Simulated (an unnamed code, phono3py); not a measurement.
# RbCl (Fm-3m): lattice thermal conductivity, part 3 of 3

How well does the lattice of RbCl conduct heat?

Experimental results on record:
- thermal conductivity 2.8 W/m/K near room temperature (given in “Combining the AFLOW GIBBS and Elastic Libraries to efficiently and robustly screen thermo-mechanical properties of solids”, 2017, arXiv:1611.05714)

unnamed code; DFT LDA, scalar-relativistic, plane waves, PAW.

So far, κ at 300 K (relaxation time) (W/m/K): step 6 (third-order constants on small settings, k-mesh 6×6×6 …) 5.59. The relaxed cell has a = 6.377 Å (conventional setting).

The database entry behind the starting cell differs from later determinations by our own check (about 0.5 % short), so it need not match the best structure at ambient conditions.

## Step 7: A cheap rung, k-mesh 4×4×4, q-mesh of the transport sums 17×17×17

A small supercell and a short cutoff cost little, and show how far such settings carry.

Contents of input.yaml:

```yaml
crystal:
  lattice:
    - [0.0, 3.1885406438, 3.1885406438]
    - [3.1885406438, 0.0, 3.1885406438]
    - [3.1885406438, 3.1885406438, 0.0]
  atoms:
    - { symbol: Rb, position: [0.0, 0.0, 0.0] }
    - { symbol: Cl, position: [0.5, 0.5, 0.5] }
kpoints:
  mp_grid: { grid: [4, 4, 4] }
hamiltonian:
  xc: lda
scf:
  occupations: { method: fixed }
output:
  eigenvalues: true
phonons:
  method: fd
  dielectric: true
  qmesh: [4, 4, 4]
  temperatures: { t_max: 1000, t_step: 50 }
  qpath:
    path:
      - [[0.0, 0.0, 0.0], [0.5, 0.0, 0.5], [0.625, 0.25, 0.625]]
      - [[0.375, 0.375, 0.75], [0.0, 0.0, 0.0], [0.5, 0.5, 0.5], [0.5, 0.25, 0.75], [0.5, 0.0, 0.5]]
    npoints: 10
  third_order: { supercell: [2, 2, 2], pair_cutoff: 3.339 }
  lattice_thermal_conductivity:
    qmesh: [17, 17, 17]
    temperatures: [100.0, 150.0, 200.0, 300.0, 400.0, 500.0]
    isotope_mass_variance:
      - { species: Cl, variance: 0.0005827 }
      - { species: Rb, variance: 0.0001097 }
```

On the command line:

```
> dft run input.yaml --threads 8 --pin off --max-ram 16384MiB --backend cpu --events-out ev --progress --plain --runs-dir out
```

Numbers of over 12 decimals in the logs are rounded to 6 here.

Output:

```text
[...]
Crystal: 8 atoms, lattice volume = 259.338 Å³
Basis set: ecut = 420 eV, 5065 PW (Γ), FFT grids on a1, a2, −2a1−2a2+a3
Bands: 40, of which v1, the nominal top of the filled ones, is band 32 counted from 1 (31 counted from 0)
Symmetry: 32 space group operations
k-points: 9 of 16
[...]
SCF iter   1: F=—  HF=-16875.019590 eV  |F-HF|=—  |Δ(HF+E_count)|=         —  Δρ=2.37e-8  dr2=7.35e-13  ethr=1.00e-12  ⟨swp⟩=3.0  Hψ=976  notcnv=0
[...]
SCF iter   2: F=-16875.019590 eV  HF=-16875.019590 eV  |F-HF|=3.64e-12  |Δ(HF+E_count)|=  3.64e-12  Δρ=1.14e-8  dr2=1.63e-13  ethr=1.00e-12  ⟨swp⟩=3.0  Hψ=893  notcnv=0
SCF 1 converged in 2 iterations: F = -16875.019590 eV  dr2 = 1.63e-13
[...]
Crystal: 2 atoms, lattice volume = 64.834 Å³
Basis set: ecut = 420 eV, 1243 PW (Γ), exchange–correlation on 64×64×64 points (8 copies of the dense FFT grid, shifted against one another)
Bands: 12, of which v1, the nominal top of the filled ones, is band 8 counted from 1 (7 counted from 0)
Symmetry: 48 space group operations
k-points: 13 of 64 (irreducible under 8 space group operations, time reversal used)
[...]
SCF iter   3: F=-4218.754898 eV  HF=-4218.754898 eV  |F-HF|=7.00e-11  |Δ(HF+E_count)|=  1.40e-10  Δρ=3.74e-7  dr2=9.38e-11  ethr=1.00e-12  ⟨swp⟩=5.8  Hψ=785  notcnv=0
SCF 2 converged in 3 iterations: F = -4218.754898 eV  dr2 = 9.38e-11
[...]
Symmetry: 1 space group operations
k-points: 10 of 16 (time reversal used)
[...]
SCF iter   6: F=-16875.019583 eV  HF=-16875.019583 eV  |F-HF|=0.00e0  |Δ(HF+E_count)|=  6.55e-11  Δρ=3.96e-8  dr2=5.28e-12  ethr=1.00e-12  ⟨swp⟩=5.0  Hψ=1920  notcnv=0
SCF 3 converged in 6 iterations: F = -16875.019583 eV  dr2 = 5.28e-12
[...]
SCF iter   6: F=-16875.019584 eV  HF=-16875.019584 eV  |F-HF|=3.64e-12  |Δ(HF+E_count)|=  3.64e-12  Δρ=2.72e-8  dr2=2.76e-12  ethr=1.00e-12  ⟨swp⟩=6.0  Hψ=1840  notcnv=0
SCF 4 converged in 6 iterations: F = -16875.019584 eV  dr2 = 2.76e-12
Basis set: ecut = 420 eV, 5031 PW (Γ), FFT grids on a1, a2, −a1+2a2+a3
Symmetry: 16 space group operations
k-points: 7 of 16
SCF iter   1: F=—  HF=-16875.019590 eV  |F-HF|=—  |Δ(HF+E_count)|=         —  Δρ=2.35e-8  dr2=9.09e-13  ethr=1.00e-12  ⟨swp⟩=3.0  Hψ=763  notcnv=0
[...]
SCF iter   2: F=-16875.019590 eV  HF=-16875.019590 eV  |F-HF|=7.28e-12  |Δ(HF+E_count)|=  7.28e-12  Δρ=1.05e-8  dr2=1.68e-13  ethr=1.00e-12  ⟨swp⟩=3.0  Hψ=756  notcnv=0
SCF 5 converged in 2 iterations: F = -16875.019590 eV  dr2 = 1.68e-13
Symmetry: 2 space group operations
k-points: 7 of 16 (time reversal used)
[...]
SCF iter   6: F=-16875.019583 eV  HF=-16875.019583 eV  |F-HF|=0.00e0  |Δ(HF+E_count)|=  5.09e-11  Δρ=4.21e-8  dr2=5.97e-12  ethr=1.00e-12  ⟨swp⟩=5.0  Hψ=1338  notcnv=0
SCF 6 converged in 6 iterations: F = -16875.019583 eV  dr2 = 5.97e-12
[...]
SCF iter   7: F=-16875.019584 eV  HF=-16875.019584 eV  |F-HF|=3.64e-12  |Δ(HF+E_count)|=  3.64e-12  Δρ=1.38e-8  dr2=5.93e-13  ethr=1.00e-12  ⟨swp⟩=6.0  Hψ=1777  notcnv=0
SCF 7 converged in 7 iterations: F = -16875.019584 eV  dr2 = 5.93e-13
[...]
SCF iter   6: F=-16875.019584 eV  HF=-16875.019584 eV  |F-HF|=0.00e0  |Δ(HF+E_count)|=    0.00e0  Δρ=3.06e-8  dr2=3.08e-12  ethr=1.00e-12  ⟨swp⟩=6.0  Hψ=1288  notcnv=0
SCF 8 converged in 6 iterations: F = -16875.019584 eV  dr2 = 3.08e-12
[...]
SCF 9 converged in 3 iterations: F = -16875.019584 eV  dr2 = 1.53e-12
[...]
SCF 10 converged in 6 iterations: F = -16875.019584 eV  dr2 = 2.58e-12
[...]
SCF 11 converged in 3 iterations: F = -16875.019584 eV  dr2 = 1.48e-12
Basis set: ecut = 420 eV, 5075 PW (Γ), FFT grids on a1, a2, −2a1+2a2+a3
Symmetry: 64 space group operations
k-points: 6 of 16
[...]
SCF 12 converged in 2 iterations: F = -16875.019590 eV  dr2 = 1.62e-13
[...]
SCF 13 converged in 7 iterations: F = -16875.019583 eV  dr2 = 7.03e-13
[...]
SCF 14 converged in 6 iterations: F = -16875.019584 eV  dr2 = 2.88e-12
Basis set: ecut = 420 eV, 5021 PW (Γ), FFT grids on a1, a2, 2a1−a2+a3
k-points: 5 of 16
[...]
SCF 15 converged in 2 iterations: F = -16875.019590 eV  dr2 = 2.18e-13
[...]
SCF 16 converged in 6 iterations: F = -16875.019583 eV  dr2 = 6.06e-12
[...]
SCF 17 converged in 6 iterations: F = -16875.019584 eV  dr2 = 3.62e-12
[...]
SCF 18 converged in 3 iterations: F = -16875.019584 eV  dr2 = 1.62e-12
Basis set: ecut = 420 eV, 5059 PW (Γ), FFT grids on a1, a2, −a1−a2+a3
k-points: 4 of 16
[...]
SCF 19 converged in 2 iterations: F = -16875.019590 eV  dr2 = 3.76e-13
[...]
SCF 20 converged in 6 iterations: F = -16875.019584 eV  dr2 = 5.03e-12
[...]
SCF 21 converged in 6 iterations: F = -16875.019584 eV  dr2 = 1.99e-12
Crystal: 16 atoms, lattice volume = 518.676 Å³
Basis set: ecut = 420 eV, 10081 PW (Γ)
Bands: 80, of which v1, the nominal top of the filled ones, is band 64 counted from 1 (63 counted from 0)
Symmetry: 96 space group operations
k-points: 4 of 8
[...]
SCF 22 converged in 7 iterations: F = -33750.039180 eV  dr2 = 2.81e-10
[...]
Symmetry: 6 space group operations
[...]
SCF 23 converged in 7 iterations: F = -33750.038178 eV  dr2 = 9.21e-11
k-points: 6 of 8
[...]
SCF 24 converged in 7 iterations: F = -33750.036015 eV  dr2 = 2.31e-10
[...]
SCF 25 converged in 7 iterations: F = -33750.038333 eV  dr2 = 8.02e-11
k-points: 8
[...]
SCF 26 converged in 7 iterations: F = -33750.037289 eV  dr2 = 1.30e-10
[...]
SCF 27 converged in 7 iterations: F = -33750.037625 eV  dr2 = 1.30e-10
[...]
SCF 28 converged in 7 iterations: F = -33750.036831 eV  dr2 = 1.36e-10
[...]
SCF 29 converged in 7 iterations: F = -33750.037238 eV  dr2 = 1.22e-10
[...]
SCF 30 converged in 7 iterations: F = -33750.037656 eV  dr2 = 1.21e-10
[...]
SCF 31 converged in 7 iterations: F = -33750.037290 eV  dr2 = 1.32e-10
[...]
SCF 32 converged in 7 iterations: F = -33750.037231 eV  dr2 = 1.25e-10
[...]
SCF 33 converged in 7 iterations: F = -33750.036931 eV  dr2 = 1.53e-10
[...]
SCF 34 converged in 6 iterations: F = -33750.038265 eV  dr2 = 5.49e-10
[...]
SCF iter   6: F=-33750.036287 eV  HF=-33750.036287 eV  |F-HF|=6.04e-10  |Δ(HF+E_count)|=  7.28e-10  Δρ=3.98e-7  dr2=9.50e-10  ethr=1.00e-12  ⟨swp⟩=3.2  Hψ=2049  notcnv=0
SCF 35 converged in 6 iterations: F = -33750.036287 eV  dr2 = 9.50e-10
[...]
SCF iter   6: F=-33750.038406 eV  HF=-33750.038406 eV  |F-HF|=1.16e-10  |Δ(HF+E_count)|=   1.11e-9  Δρ=2.60e-7  dr2=4.00e-10  ethr=1.00e-12  ⟨swp⟩=5.2  Hψ=1798  notcnv=0
SCF 36 converged in 6 iterations: F = -33750.038406 eV  dr2 = 4.00e-10
[...]
SCF iter   7: F=-33750.037289 eV  HF=-33750.037289 eV  |F-HF|=4.37e-11  |Δ(HF+E_count)|=  2.91e-10  Δρ=1.44e-7  dr2=1.28e-10  ethr=1.00e-12  ⟨swp⟩=4.1  Hψ=2186  notcnv=0
SCF 37 converged in 7 iterations: F = -33750.037289 eV  dr2 = 1.28e-10
[...]
SCF iter   7: F=-33750.037657 eV  HF=-33750.037657 eV  |F-HF|=2.91e-11  |Δ(HF+E_count)|=  1.75e-10  Δρ=1.37e-7  dr2=1.24e-10  ethr=1.00e-12  ⟨swp⟩=4.3  Hψ=1642  notcnv=0
SCF 38 converged in 7 iterations: F = -33750.037657 eV  dr2 = 1.24e-10
[...]
SCF iter   7: F=-33750.036932 eV  HF=-33750.036932 eV  |F-HF|=6.55e-11  |Δ(HF+E_count)|=  1.89e-10  Δρ=1.48e-7  dr2=1.38e-10  ethr=1.00e-12  ⟨swp⟩=4.5  Hψ=1625  notcnv=0
SCF 39 converged in 7 iterations: F = -33750.036932 eV  dr2 = 1.38e-10
[...]
SCF iter   7: F=-33750.037231 eV  HF=-33750.037231 eV  |F-HF|=4.37e-11  |Δ(HF+E_count)|=  4.37e-11  Δρ=1.45e-7  dr2=1.35e-10  ethr=1.00e-12  ⟨swp⟩=4.4  Hψ=2178  notcnv=0
SCF 40 converged in 7 iterations: F = -33750.037231 eV  dr2 = 1.35e-10
[...]
SCF iter   7: F=-33750.037624 eV  HF=-33750.037624 eV  |F-HF|=4.37e-11  |Δ(HF+E_count)|=  1.75e-10  Δρ=1.30e-7  dr2=1.05e-10  ethr=1.00e-12  ⟨swp⟩=4.2  Hψ=1625  notcnv=0
SCF 41 converged in 7 iterations: F = -33750.037624 eV  dr2 = 1.05e-10
[...]
SCF iter   7: F=-33750.037289 eV  HF=-33750.037289 eV  |F-HF|=4.37e-11  |Δ(HF+E_count)|=  2.69e-10  Δρ=1.37e-7  dr2=1.19e-10  ethr=1.00e-12  ⟨swp⟩=4.1  Hψ=2156  notcnv=0
SCF 42 converged in 7 iterations: F = -33750.037289 eV  dr2 = 1.19e-10
[...]
SCF iter   7: F=-33750.037238 eV  HF=-33750.037238 eV  |F-HF|=3.64e-11  |Δ(HF+E_count)|=  1.38e-10  Δρ=1.37e-7  dr2=1.20e-10  ethr=1.00e-12  ⟨swp⟩=4.4  Hψ=2175  notcnv=0
SCF 43 converged in 7 iterations: F = -33750.037238 eV  dr2 = 1.20e-10
[...]
SCF iter   7: F=-33750.036830 eV  HF=-33750.036830 eV  |F-HF|=7.28e-12  |Δ(HF+E_count)|=  3.06e-10  Δρ=1.40e-7  dr2=1.29e-10  ethr=1.00e-12  ⟨swp⟩=4.2  Hψ=1620  notcnv=0
SCF 44 converged in 7 iterations: F = -33750.036830 eV  dr2 = 1.29e-10
SCF converged after 2 iterations
Free energy (F): -16875.019590 eV
[...]
Internal energy: -16875.019590 eV  (E = F + TS)
E sigma→0 (E₀):  -16875.019590 eV
Fermi energy:    1.391974 eV
[...]
--- Band table (eV; the first three rows and the last of 9) ---
  k-point 0: bands = [... 28 lower, 1.2997, 1.3920, 1.3920, 1.3920, 6.2412, 7.1441, 8.7580, 8.7580, ... 4 higher]
  k-point 1: bands = [... 28 lower, 1.1556, 1.1556, 1.1556, 1.1556, 7.6514, 7.6514, 8.1630, 8.1630, ... 4 higher]
  k-point 2: bands = [... 28 lower, 1.3201, 1.3201, 1.3201, 1.3201, 7.7168, 7.7168, 7.8887, 7.8887, ... 4 higher]
  k-point 8: bands = [... 28 lower, 1.1486, 1.1486, 1.1486, 1.1486, 8.8271, 8.8271, 8.8271, 8.8271, ... 4 higher]
--- Phonons: 15 displaced members + 5 references (amplitude of the first 0.0025 Å, Σ member SCF iterations 83) ---
  ASR residual: 2.119e-4 → 0.000e0 eV/Å²; symmetrization residual: 2.483e-4 eV/Å²
  largest component of a force at the reference: 1.3e-29 eV/Å
  ASR residual per site (eV/Å²): 2.12e-4 3.85e-5
  Γ frequencies (cm⁻¹): 0.00 0.00 0.00 131.74 131.74 131.74
[...]
ε∞ (high-frequency dielectric tensor):
        2.514381    -0.000000    -0.000000
        0.000000     2.514381    -0.000000
       -0.000000    -0.000000     2.514381
[...]
Born effective charges Z* (e; rows j = field, columns β = displacement):
    site 0:
         1.15774    0.00000   -0.00000
         0.00000    1.15774    0.00000
         0.00000   -0.00000    1.15774
    site 1:
        -1.15774   -0.00000    0.00000
         0.00000   -1.15774   -0.00000
         0.00000    0.00000   -1.15774
  Z* charge neutrality: 2.523e-5 e pre-enforcement
[...]
optical modes at Γ without the LO–TO term, one row a degenerate level:
      ω (cm⁻¹)  modes    IR ((D/Å)²/amu)
        131.74      3             3.7023
  optical modes at Γ + LO–TO along q̂ = [1.0000, 0.0000, 0.0000]:
      ω (cm⁻¹)  modes    IR ((D/Å)²/amu)
        131.74      2             2.4682
        183.04      1             1.2341
  optical modes at Γ + LO–TO along q̂ = [0.0000, 1.0000, 0.0000]:
      ω (cm⁻¹)  modes    IR ((D/Å)²/amu)
        131.74      2             2.4682
        183.04      1             1.2341
  optical modes at Γ + LO–TO along q̂ = [0.0000, 0.0000, 1.0000]:
      ω (cm⁻¹)  modes    IR ((D/Å)²/amu)
        131.74      2             2.4682
        183.04      1             1.2341
--- Phonons (by wavevector): 8 wavevectors in 5 supercells ---
  supercell 1 (4 cells, vectors [1, 0, 0], [-1, 1, 1], [0, 0, 4] in multiples of the cell's): 2 displaced members by 0.0025 Å; free energy -16875.019590 eV; taken off its force constants: by the sum rule 1.8e-4, by the symmetrisation 2.0e-4 eV/Å²
[...]
q = [0.0000, 0.0000, 0.0000] (star 1, supercell 1; hermiticity 0.00e0, symmetrization 4.77e-6): -0.00 -0.00 0.00 131.74 131.74 131.74
[...]
joined force constants: q→R imaginary residual 5.13e-18
[...]
38 force-constant blocks with the first atom in the home cell, fitted with 6 parameters over 4 symmetry orbits; no atom triplet left out
[...]
100.00           18.4606         18.6388           7          converged          6.890e-1
      150.00           11.8369         11.9741           8          converged          6.533e-1
      200.00            8.7811          8.8961           8          converged          6.354e-1
      300.00            5.8352          5.9231           8          converged          6.161e-1
      400.00            4.3898          4.4611           9          converged          5.951e-1
      500.00            3.5290          3.5889           9          converged          5.890e-1
```

The job ended after 87 s (8 threads of Intel Xeon at 2.70GHz, shared host; peak memory 1.7 GiB).

This step gave:

```
Γ frequencies                              : 0, 0, 0, 131.7, 131.7, 131.7 cm⁻¹ (negative: imaginary)
zero-point energy                          : 0.03760 eV/cell
κ at 300 K (relaxation time)               : 5.835 W/m/K
κ at 300 K (full solution)                 : 5.923 W/m/K
mean free path at half of κ                : 23.9 nm
share of κ above the three lowest branches : 0.03
largest relative sum-rule correction       : 0.02777
```

W/m/K. Kappa, by row:

| T (K) | RTA xx | RTA yy | RTA zz | full xx | full yy | full zz | coherence part xx | coherence part yy | coherence part zz | ending | iterations | least Ritz value |
| --- | --- | --- | --- | --- | --- | --- | --- | --- | --- | --- | --- | --- |
| 100 | 18.46 | 18.46 | 18.46 | 18.64 | 18.64 | 18.64 | 0.02015 | 0.02015 | 0.02015 | converged | 7 | 0.689 |
| 150 | 11.84 | 11.84 | 11.84 | 11.97 | 11.97 | 11.97 | 0.02658 | 0.02658 | 0.02658 | converged | 8 | 0.653 |
| 200 | 8.781 | 8.781 | 8.781 | 8.896 | 8.896 | 8.896 | 0.03169 | 0.03169 | 0.03169 | converged | 8 | 0.635 |
| 300 | 5.835 | 5.835 | 5.835 | 5.923 | 5.923 | 5.923 | 0.04057 | 0.04057 | 0.04057 | converged | 8 | 0.616 |
| 400 | 4.39 | 4.39 | 4.39 | 4.461 | 4.461 | 4.461 | 0.04845 | 0.04845 | 0.04845 | converged | 9 | 0.595 |
| 500 | 3.529 | 3.529 | 3.529 | 3.589 | 3.589 | 3.589 | 0.05555 | 0.05555 | 0.05555 | converged | 9 | 0.589 |

This rung gives 5.83 W/(m K) at 300 K by relaxation time, but with 16 atoms, 1 neighbour distance inside the cutoff and a 17×17×17 mesh it is a test, not the conductivity of the crystal.

## Step 8: Levels and costs side by side

Ladder, by row:

| cells or q mesh | k mesh | pair cutoff | atoms in the supercell | q-mesh of the transport sums | κ at 300 K (relaxation time) (W/m/K) | κ at 300 K (full solution) (W/m/K) | core-minutes |
| --- | --- | --- | --- | --- | --- | --- | --- |
| 2x2x2 | 6x6x6 | 3.339 | 16 | 11×11×11 | 5.59 | 5.658 | 15.1 |
| 4x4x4 | 4x4x4 | 3.339 | 16 | 17×17×17 | 5.835 | 5.923 | 8.6 |

## Step 9: Outcome

- conductivity: not obtained on sound settings

In words: No conductivity was obtained: no run with a large enough supercell and cutoff finished.

[Logs are printed without paths, hosts, clocks, repeated set-up lines and the standing remarks that a program may print on its own settings, such as how far it seeks lower states.]

[Hosts, paths, dates, database ids (printed as entryN), source tags and the programs' standing remarks are cut or masked in the printed files.]

[A step with changed settings may run another functional than the one named; its input shows which.]
